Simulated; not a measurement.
Entries from a set of simulations; values are calculated unless marked as measured.

```xyz
5
Lattice="4.596 0.000 0.000 -2.298 3.980 0.000 0.000 0.000 7.273" Properties=species:S:1:pos:R:3 pbc="T T T" subject="Lattice dynamics of Mg3Sb2 (P-3m1)" method="DFT PBE, scalar-relativistic, plane waves, PAW; PAW set soft_1" program="unnamed code" settings_of_one_run="cutoff 420 eV, 10×10×6 k-mesh, 2×2×1 q-mesh, Gaussian occupations, smearing width 0.01 eV, PAW set soft 1" cost="4 runs, 7.4 min in all on 4 threads of Arm Neoverse V1, shared host (the runs of this entry)" notes="The database entry behind the starting cell differs from later determinations by our own check (about 0.5 % long). The program’s warnings: eigensolver not converged and phonon interpolation lacks dipole term. The q mesh is too sparse to interpolate, so only the solved wavevectors are given. Where the field response was not run the interpolation lacks the dipole term, so the LO-TO splitting is missing from branches, density of states and sums. Spin-orbit coupling is left out, which can matter for the heavy elements here. A phonon run warned that its eigensolver left some bands unconverged in a pass. These are harmonic frequencies at zero temperature: anharmonic shifts, linewidths and thermal expansion are left out." space_group_after_relaxation_within_0p01_a="P-3m1" volume_per_atom="26.6 Å³" gap_on_the_k_mesh="0.108 eV" highest_optical_mode_at_the_zone_centre_no_lo_to_term="240 cm⁻¹" lowest_optical_zone_centre_mode="72.7 cm⁻¹" lowest_mode_on_the_q_mesh_acoustic_modes_at_gamma_apart="23.9 cm⁻¹" imaginary_modes_on_the_2x2x1_q_mesh="none"
Mg    0.000    2.653    4.598
Mg    2.298    1.327    2.675
Mg    0.000    0.000    0.000
Sb    0.000    2.653    1.642
Sb    2.298    1.327    5.631
```

[Logs are printed without paths, hosts, clocks, repeated set-up lines and the standing remarks that a program may print on its own settings, such as how far it seeks lower states.]

[Hosts, paths, dates, database ids (printed as entryN), source tags and the programs' standing remarks are cut or masked in the printed files.]
